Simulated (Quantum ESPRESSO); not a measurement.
# SiC (Moissanite 3C): potentials for phonons

Wanted: the same phonon run on SiC (Moissanite 3C) at several levels.

Main program and level: Quantum ESPRESSO 7.5; DFT LDA, scalar-relativistic, plane waves, PseudoDojo norm-conserving pseudopotentials.

The experiments to compare with:

For SiC, 3C polytype (zincblende) (single crystals from silicon oxide and carbon black reaction at 2800 K, annealed in air), “On melting of silicon carbide under pressure” (2012, arxiv:1210.3244) quotes earlier work: lattice constant a (a of cubic 3C-SiC starting crystals) 4.357 Å [Starting-material characterisation; no method, uncertainty or temperature given].

“Infrared properties of SiC particles” (1999, arxiv:astro-ph/9903031) quotes from earlier work for SiC, 3C (beta, cubic zinc blende) (literature average; scatter up to 0.2): ε∞ (high-frequency dielectric constant) 6.49 [average of published experimental values; polytype label garbled in the row, 3C inferred …].

“The effects of helium, strontium, and silver triple ions implanted into SiC” (2023, pmc:10585298) reports for SiC, zincblende 3C (polycrystalline, some 6H present), by Raman spectroscopy, 532 nm (un-implanted polycrystalline wafer, mainly 3C with some 6H): Raman mode (TO, upper component of the split transverse peak) about 794.3 cm⁻¹ [polycrystalline mixed 3C/6H wafer; TO peak is split, unlike ideal 3C].

“Optical properties of silicon carbide for astrophysical applications I. New laboratory infrared reflectance spectra and optical constants” (2008, arxiv:0803.1210) reports for SiC, 3C (zinc blende), by FTIR reflectance, classical dispersion analysis (high-purity CVD 3C-SiC wafer, 292 K): infrared mode (TO at Gamma) about 797.5 cm⁻¹ [TO position from reflectance band and dispersion fit; imperfect surface polish].

Report form: the programs' logs are mostly left out.

**1. Set-up**

Symmetry: F-43m, No. 216, cubic system. The conventional cell has a = 4.358 Å, b = 4.358 Å, c = 4.358 Å, α = 90.00°, β = 90.00°, γ = 90.00°. Nearest to Si lie 4 C at 1.89 Å. Nearest to C lie 4 Si at 1.89 Å. Farther neighbours are not listed.

**2. A probe with smearing**

Before anything dear is run, a loose run with smearing shows whether this is a metal and how far the cell is from rest.

Input file probe.in:

```
 &control
    calculation='scf',
    prefix='x',
    outdir='./tmp',
    pseudo_dir='./pseudo',
    tprnfor=.true.,
    tstress=.true.,
    verbosity='high',
 /
 &system
    ibrav=0,
    nat=2,
    ntyp=2,
    ecutwfc=82.0,
    occupations='smearing',
    smearing='gaussian',
    degauss=0.01,
 /
 &electrons
    conv_thr=1.0d-07,
    mixing_beta=0.7,
    electron_maxstep=100,
 /
ATOMIC_SPECIES
 Si     28.0850  Si.upf
 C      12.0110  C.upf
CELL_PARAMETERS angstrom
    -2.179000000    0.000000000    2.179000000
     0.000000000    2.179000000    2.179000000
    -2.179000000    2.179000000    0.000000000
ATOMIC_POSITIONS crystal
 Si     0.000000000   0.000000000   0.000000000
 C      0.250000000   0.250000000   0.250000000
K_POINTS automatic
 8 8 8 0 0 0
```

Run with:

```console
$ OMP_NUM_THREADS=1 mpirun -n 4 pw.x -nk 4 -in probe.in > probe.out
```

Wall time 3 s (4 MPI ranks of Arm Neoverse V1, shared host).

Read from the output:

- volume per atom: 10.35 Å³
- pressure: -4.953 GPa
- gap on the k-mesh: 1.328 eV

A gap of 1.3 eV opens on this mesh, so the crystal is taken as an insulator; the start stands at -5.0 GPa.

**3. Relaxing the cell and atoms**

Frequencies change by per cents with a per cent of volume, so the structure is first brought to rest at this level of theory.

Input file relax.in:

```
 &control
    calculation='vc-relax',
    prefix='x',
    outdir='./tmp',
    pseudo_dir='./pseudo',
    tprnfor=.true.,
    tstress=.true.,
    forc_conv_thr=2.0d-05,
    etot_conv_thr=1.0d-07,
    nstep=40,
 /
 &system
    ibrav=0,
    nat=2,
    ntyp=2,
    ecutwfc=82.0,
    occupations='fixed',
    nbnd=6,
 /
 &electrons
    conv_thr=1.0d-11,
    mixing_beta=0.7,
    electron_maxstep=100,
 /
 &ions
 /
 &cell
    press_conv_thr=0.2,
 /
ATOMIC_SPECIES
 Si     28.0850  Si.upf
 C      12.0110  C.upf
CELL_PARAMETERS angstrom
    -2.179000000    0.000000000    2.179000000
     0.000000000    2.179000000    2.179000000
    -2.179000000    2.179000000    0.000000000
ATOMIC_POSITIONS crystal
 Si     0.000000000   0.000000000   0.000000000
 C      0.250000000   0.250000000   0.250000000
K_POINTS automatic
 12 12 12 0 0 0
```

Run with:

```console
$ OMP_NUM_THREADS=1 mpirun -n 4 pw.x -nk 4 -in relax.in > relax.out
```

The job ended after 27 s (4 MPI ranks; 1.8 min of CPU time).

The steps of the relaxation:

| step | energy less that of the first step (eV) | largest force (eV/Å) | pressure (GPa) | volume (Å³) |
| --- | --- | --- | --- | --- |
| 1 | 0.0000 | 0.0000 | -4.96 | 20.69 |
| 2 | -0.0072 | 0.0000 | 0.65 | 20.17 |
| 3 | -0.0073 | 0.0000 | -0.02 | 20.23 |
| 4 | -0.0073 | 0.0000 | 0.00 | 20.23 |
| 5 | -0.0071 | 0.0000 | -0.02 | 20.23 |

| conventional cell, symmetrised | before | after | change |
| --- | --- | --- | --- |
| a (Å) | 4.358 | 4.325 | -0.8 % |
| b (Å) | 4.358 | 4.325 | -0.8 % |
| c (Å) | 4.358 | 4.325 | -0.8 % |
| volume (Å³/atom) | 10.35 | 10.11 | -2.2 % |

Final coordinates:

```xyz
2
Lattice="-2.1626 0.0000 2.1626 0.0000 2.1626 2.1626 -2.1626 2.1626 0.0000" Properties=species:S:1:pos:R:3 pbc="T T T"
Si    0.0000    0.0000    0.0000
C    -1.0813    1.0813    1.0813
```

The last row of the table of steps is pw.x's closing run on a basis chosen anew for the final cell, so its energy can jump.

Read from the output:

| Item | Value |
| --- | --- |
| volume per atom | 10.11 Å³ |
| pressure | -0.016 GPa |
| gap on the k-mesh | 1.311 eV |

The volume changes by -2.2 % from the cell with which this run began.

**4. Self-consistent run for the response**

Perturbation theory inherits every error of the wavefunctions, so the threshold is set near the limit of the arithmetic. With a gap, occupations are fixed, which also allows the response to an electric field.

Input file scf.in:

```
 &control
    calculation='scf',
    prefix='x',
    outdir='./tmp',
    pseudo_dir='./pseudo',
    tprnfor=.true.,
    tstress=.true.,
 /
 &system
    ibrav=0,
    nat=2,
    ntyp=2,
    ecutwfc=82.0,
    occupations='fixed',
    nbnd=6,
 /
 &electrons
    conv_thr=1.0d-12,
    mixing_beta=0.7,
    electron_maxstep=100,
 /
ATOMIC_SPECIES
 Si     28.0850  Si.upf
 C      12.0110  C.upf
CELL_PARAMETERS angstrom
    -2.162620712    0.000000000    2.162620712
     0.000000000    2.162620712    2.162620712
    -2.162620712    2.162620712    0.000000000
ATOMIC_POSITIONS crystal
 Si     0.000000000   0.000000000   0.000000000
 C      0.250000000   0.250000000   0.250000000
K_POINTS automatic
 12 12 12 0 0 0
```

Run with:

```console
$ OMP_NUM_THREADS=1 mpirun -n 4 pw.x -nk 4 -in scf.in > scf.out
```

It took 6.8 s on 4 MPI ranks.

The cell stands at -0.016 GPa, close enough for phonons.

**5. Linear response at Γ**

At q = 0 one unit cell holds all displacements; symmetry groups them into irreducible representations that are solved one by one. The response to a field gives ε∞ and the Born charges, which polar modes need.

Input file ph.in:

```
phonons
 &inputph
    prefix='x',
    outdir='./tmp',
    fildyn='g.dyn',
    tr2_ph=1.0d-18,
    epsil=.true.,
 /
0.000000000000 0.000000000000 0.000000000000
```

Run with:

```console
$ OMP_NUM_THREADS=1 mpirun -n 4 ph.x -nk 4 -in ph.in > ph.out
```

Run time: 62 s. Hardware: 4 MPI ranks; 4.1 min of CPU time.

Read from the output:

```
miss of the charge sum rule                                       : 0.001450 e
largest acoustic frequency at the zone centre before the sum rule : -1.11 cm⁻¹
highest optical zone-centre mode (no LO-TO term)                  : 798.3 cm⁻¹
lowest optical zone-centre mode                                   : 798.3 cm⁻¹
mean high-frequency dielectric constant                           : 6.878
largest Born charge in size (third of the trace)                  : 2.724 e
```

Born charge (rows field, columns displacement), before the sum rule (e), principal values of the symmetric part by kind of site:

| atom | atoms with these values | low | middle | high | mean |
| --- | --- | --- | --- | --- | --- |
| Si1 | 1 | 2.72 | 2.72 | 2.72 | 2.72 |
| C2 | 1 | -2.72 | -2.72 | -2.72 | -2.72 |

In full for C2:

```
-2.72  0.00  0.00
 0.00 -2.72  0.00
 0.00  0.00 -2.72
```

High-frequency dielectric tensor:

```
6.88 0.00 0.00
0.00 6.88 0.00
0.00 0.00 6.88
```

The acoustic modes at Γ come out as far as 1.1 cm⁻¹ from zero, where they should vanish, a small numerical error; the Born charges miss their sum rule by 0.0014 e, which is good.

**6. Modes with the sum rule**

A rigid shift of the crystal must cost nothing, but grids and finite bases break this; the acoustic sum rule is imposed before the matrix is diagonalised again. With Born charges the intensities follow, and the static dielectric tensor.

Input file dynmat.in:

```
 &input
    fildyn='g.dyn',
    asr='simple',
    fileig='dynmat.eig',
    lperm=.true.,
 /
```

Run with:

```console
$ dynmat.x -in dynmat.in > dynmat.out
```

The job ended after 0.45 s (1 thread).

This step gave:

| Property | Result |
| --- | --- |
| mean static dielectric constant | 10.24 |

Unit eigenvectors of the mass-weighted matrix after the sum rule; no LO-TO term. The modes at Γ (shares of kinetic energy by element, %):

| mode | frequency (cm⁻¹) | symmetry | Si % | C % |
| --- | --- | --- | --- | --- |
| 1 | 0.0 | acoustic | 70 | 30 |
| 2 | 0.0 | acoustic | 70 | 30 |
| 3 | 0.0 | acoustic | 70 | 30 |
| 4 | 798.3 | T2 | 30 | 70 |
| 5 | 798.3 | T2 | 30 | 70 |
| 6 | 798.3 | T2 | 30 | 70 |

Displacements in mode 6 (798.3 cm⁻¹), the largest set to 1:
```
Si1  0.00  0.00 -0.43
C2   0.00  0.00  1.00
```

Degenerate modes summed, no LO-TO term. Infrared lines, with heights relative to the strongest:

| position (cm⁻¹) | lines merged | label | IR intensity, relative |
| --- | --- | --- | --- |
| 798 | 3 | T2 | 100 |

Static dielectric tensor (ions relaxed, fixed cell):

```
10.24  0.00  0.00
 0.00 10.24  0.00
 0.00  0.00 10.24
```

The rule moves no optical mode by more than 0.1 cm⁻¹.

**7. The LO-TO splitting (1 0 0)**

A longitudinal polar mode sets up a macroscopic field that stiffens it; the term hangs on the direction from which q goes to zero.

Input file dynmat.in:

```
 &input
    fildyn='g.dyn',
    asr='simple',
    fileig='dynmat.eig',
    q(1)=1.0,
    q(2)=0.0,
    q(3)=0.0,
 /
```

Run with:

```console
$ dynmat.x -in dynmat.in > dynmat.out
```

Wall time 0.45 s (1 thread).

Read from the output:

* highest mode moved by the LO-TO term: 974.1 cm⁻¹

Zone-centre frequencies as printed; negative means imaginary. Modes:

| mode | frequency (cm⁻¹) |
| --- | --- |
| 1 | 0 |
| 2 | 0 |
| 3 | 0 |
| 4 | 798.3 |
| 5 | 798.3 |
| 6 | 974.1 |

The field moves one mode, from 798 to 974 cm⁻¹; the others stay.

**8. Relaxation, LDA, JTH PAW**

Each level has its own equilibrium cell, and frequencies belong to that cell.

The potential files change with the level, under the same file names as before.

This step: DFT LDA, scalar-relativistic, plane waves, JTH PAW pseudopotentials (Quantum ESPRESSO 7.5).

relax.in: that of step 3 with these lines changed.

```diff
@@ -15,3 +15,4 @@
     ntyp=2,
-    ecutwfc=82.0,
+    ecutwfc=50.0,
+    ecutrho=250.0,
     occupations='fixed',
@@ -33,5 +34,5 @@
 CELL_PARAMETERS angstrom
-    -2.179000000    0.000000000    2.179000000
-     0.000000000    2.179000000    2.179000000
-    -2.179000000    2.179000000    0.000000000
+    -2.162620712    0.000000000    2.162620712
+     0.000000000    2.162620712    2.162620712
+    -2.162620712    2.162620712    0.000000000
 ATOMIC_POSITIONS crystal
```

Run with:

```console
$ OMP_NUM_THREADS=1 mpirun -n 4 pw.x -nk 4 -in relax.in > relax.out
```

Run time: 8.1 s. Hardware: 4 MPI ranks.

Little changed from the start: no atom moved by 0.005 Å and no cell edge by 0.1 %.

This step gave:

| Quantity | Value |
| --- | --- |
| volume per atom | 10.12 Å³ |
| pressure | 0.001 GPa |
| gap on the k-mesh | 1.296 eV |

**9. Ground state, LDA, JTH PAW**

scf.in: that of step 4 with these lines changed.

```diff
@@ -12,3 +12,4 @@
     ntyp=2,
-    ecutwfc=82.0,
+    ecutwfc=50.0,
+    ecutrho=250.0,
     occupations='fixed',
@@ -25,5 +26,5 @@
 CELL_PARAMETERS angstrom
-    -2.162620712    0.000000000    2.162620712
-     0.000000000    2.162620712    2.162620712
-    -2.162620712    2.162620712    0.000000000
+    -2.163130272    0.000000000    2.163130272
+     0.000000000    2.163130272    2.163130272
+    -2.163130272    2.163130272    0.000000000
 ATOMIC_POSITIONS crystal
```

Run with:

```console
$ OMP_NUM_THREADS=1 mpirun -n 4 pw.x -nk 4 -in scf.in > scf.out
```

Elapsed: 3.1 s, on 4 MPI ranks.

**10. Zone-centre response, LDA, JTH PAW**

It starts from a fresh copy of the ground state of step 9.

ph.in is that of step 5.

Run with:

```console
$ OMP_NUM_THREADS=1 mpirun -n 4 ph.x -nk 4 -in ph.in > ph.out
```

Run time: 23 s. Hardware: 4 MPI ranks.

Read from the output:

| Quantity | Value |
| --- | --- |
| miss of the charge sum rule | 0.001310 e |
| largest acoustic frequency at the zone centre before the sum rule | -5.5 cm⁻¹ |
| highest optical zone-centre mode (no LO-TO term) | 799.2 cm⁻¹ |
| lowest optical zone-centre mode | 799.2 cm⁻¹ |
| mean high-frequency dielectric constant | 6.934 |
| largest Born charge in size (third of the trace) | 2.712 e |

Born charge (rows field, columns displacement), before the sum rule (e), principal values of the symmetric part by kind of site:

| atom | atoms with these values | low | middle | high | mean |
| --- | --- | --- | --- | --- | --- |
| Si1 | 1 | 2.71 | 2.71 | 2.71 | 2.71 |
| C2 | 1 | -2.71 | -2.71 | -2.71 | -2.71 |

In full for Si1:

```
2.71 0.00 0.00
0.00 2.71 0.00
0.00 0.00 2.71
```

The acoustic modes at Γ come out as far as 5.5 cm⁻¹ from zero, where they should vanish, a small numerical error; the Born charges miss their sum rule by 0.0013 e, which is good.

**11. Modes with the sum rule, LDA, JTH PAW**

Input file dynmat.in:

```
 &input
    fildyn='g.dyn',
    asr='simple',
    fileig='dynmat.eig',
    lperm=.true.,
 /
```

Run with:

```console
$ dynmat.x -in dynmat.in > dynmat.out
```

Wall time 0.45 s (1 thread).

This step gave:

* highest optical zone-centre mode (no LO-TO term): 799.3 cm⁻¹
* lowest optical zone-centre mode: 799.3 cm⁻¹
* mean static dielectric constant: 10.26

Unit eigenvectors of the mass-weighted matrix after the sum rule; no LO-TO term. Modes at Γ, with each element's share of the kinetic energy:

| mode | frequency (cm⁻¹) | symmetry | Si % | C % |
| --- | --- | --- | --- | --- |
| 1 | 0.0 | acoustic | 70 | 30 |
| 2 | 0.0 | acoustic | 70 | 30 |
| 3 | 0.0 | acoustic | 70 | 30 |
| 4 | 799.3 | T2 | 30 | 70 |
| 5 | 799.3 | T2 | 30 | 70 |
| 6 | 799.3 | T2 | 30 | 70 |

With LDA and JTH PAW the highest optical mode lies at 799 cm⁻¹, +0.1 % from the first level, in a cell 0.1 % larger.

**12. All levels side by side**

Simple sum rule. Levels:

| functional | potentials | ecutwfc (Ry) | k mesh | volume (Å³/atom) | pressure (GPa) | gap (eV) | optical mode 1 (cm⁻¹) | optical mode 2 (cm⁻¹) | optical mode 3 (cm⁻¹) | mean ε∞ | CPU time (s) |
| --- | --- | --- | --- | --- | --- | --- | --- | --- | --- | --- | --- |
| LDA | PseudoDojo norm-conserving | 82 | 12x12x12 | 10.11 | -0.02 | 1.311 | 798.3 | 798.3 | 798.3 | 6.878 | 275.4 |
| LDA | JTH PAW | 50 | 12x12x12 | 10.12 | 0 | 1.296 | 799.3 | 799.3 | 799.3 | 6.934 | 105.5 |

**13. Results**

- space group after relaxation: F-43m
- volume per atom: 10.1 Å³
- gap on the k-mesh: 1.31 eV
- highest optical zone-centre mode (no LO-TO term): 798.3 cm⁻¹
- highest mode moved by the LO-TO term: 974.1 cm⁻¹
- mean high-frequency dielectric constant: 6.88
- largest Born charge in size (third of the trace): 2.72 e
- mean static dielectric constant: 10.2
- imaginary optical modes at the zone centre, first level (no q mesh in this session): none
- highest listed optical mode, LDA with PseudoDojo NC: 798.3 cm⁻¹
- highest listed optical mode, LDA with JTH PAW: 799.3 cm⁻¹

Counted from their means, the levels span 0.1 % in volume and 0.1 % in the highest listed mode, with one functional throughout. Left out of this account: PBE+D3(BJ) with GBRV ultrasoft, since it is gradient-corrected and no frozen-mode check or second program bears its response out; PBE with PseudoDojo NC, since it is gradient-corrected and no frozen-mode check or second program bears its response out; Wu-Cohen GGA with GBRV ultrasoft, since it is gradient-corrected and no frozen-mode check or second program bears its response out; vdW-DF-cx with GBRV ultrasoft, since it is gradient-corrected and no frozen-mode check or second program bears its response out. What is said of the levels holds for those shown. At the LDA level the optical modes of SiC (Moissanite 3C) at the zone centre (no LO-TO term) lie at 798 cm⁻¹. Along the directions run, the highest mode that the macroscopic field moves lies at 974 cm⁻¹. Lattice motion raises the mean dielectric constant from 6.878 to 10.24. The Lyddane-Sachs-Teller relation holds: (ωLO/ωTO)² is 1.49 and ε₀/ε∞ is 1.49. These are harmonic frequencies at zero temperature: anharmonic shifts and linewidths and thermal expansion are left out.

Comparison with the measured values:

| quantity | measured | LDA PseudoDojo norm-conserving, Quantum ESPRESSO | LDA JTH, Quantum ESPRESSO |
| --- | --- | --- | --- |
| lattice constant a (Å) | 4.357 | 4.325 (-0.7 %) | 4.326 (-0.7 %) |
| ε∞ (mean of the tensor) | 6.49 | 6.88 (+6.0 %) | 6.93 (+6.8 %) |
| Raman mode, TO, upper component of the … (cm⁻¹) | 794.3 | 798 (+0.5 %) | 799 (+0.6 %) |
| infrared mode, TO at Gamma (cm⁻¹) | 797.5 | 798 (+0.1 %) | 799 (+0.2 %) |

Measured values from arxiv:1210.3244 (2012), arxiv:astro-ph/9903031 (1999), pmc:10585298 (2023) and arxiv:0803.1210 (2008).

Verdict: The lattice constant a is off by -0.7 % at LDA PseudoDojo norm-conserving, Quantum ESPRESSO: fair agreement. The ε∞ is off by +6.0 % at LDA PseudoDojo norm-conserving, Quantum ESPRESSO: good agreement. The Raman mode is off by +0.5 % at LDA PseudoDojo norm-conserving, Quantum ESPRESSO: good agreement. The infrared mode is off by +0.1 % at LDA PseudoDojo norm-conserving, Quantum ESPRESSO: good agreement. The grades are ours: good and fair within 0.7 and 1.5 % for the lattice constant a, 7 and 18 % for the ε∞, 3 and 7 % for the Raman mode and 3 and 7 % for the infrared mode. For lattice constants, Raman mode and infrared mode the calculation has a static lattice, without zero-point motion or thermal expansion (measured at up to 292 K).

[Host names and launcher messages were left out of these logs when they were recorded.]

[Logs are printed without paths, hosts, clocks, repeated set-up lines and the standing remarks that a program may print on its own settings, such as how far it seeks lower states.]

[Hosts, paths, dates, database ids (printed as entryN), source tags and the programs' standing remarks are cut or masked in the printed files.]
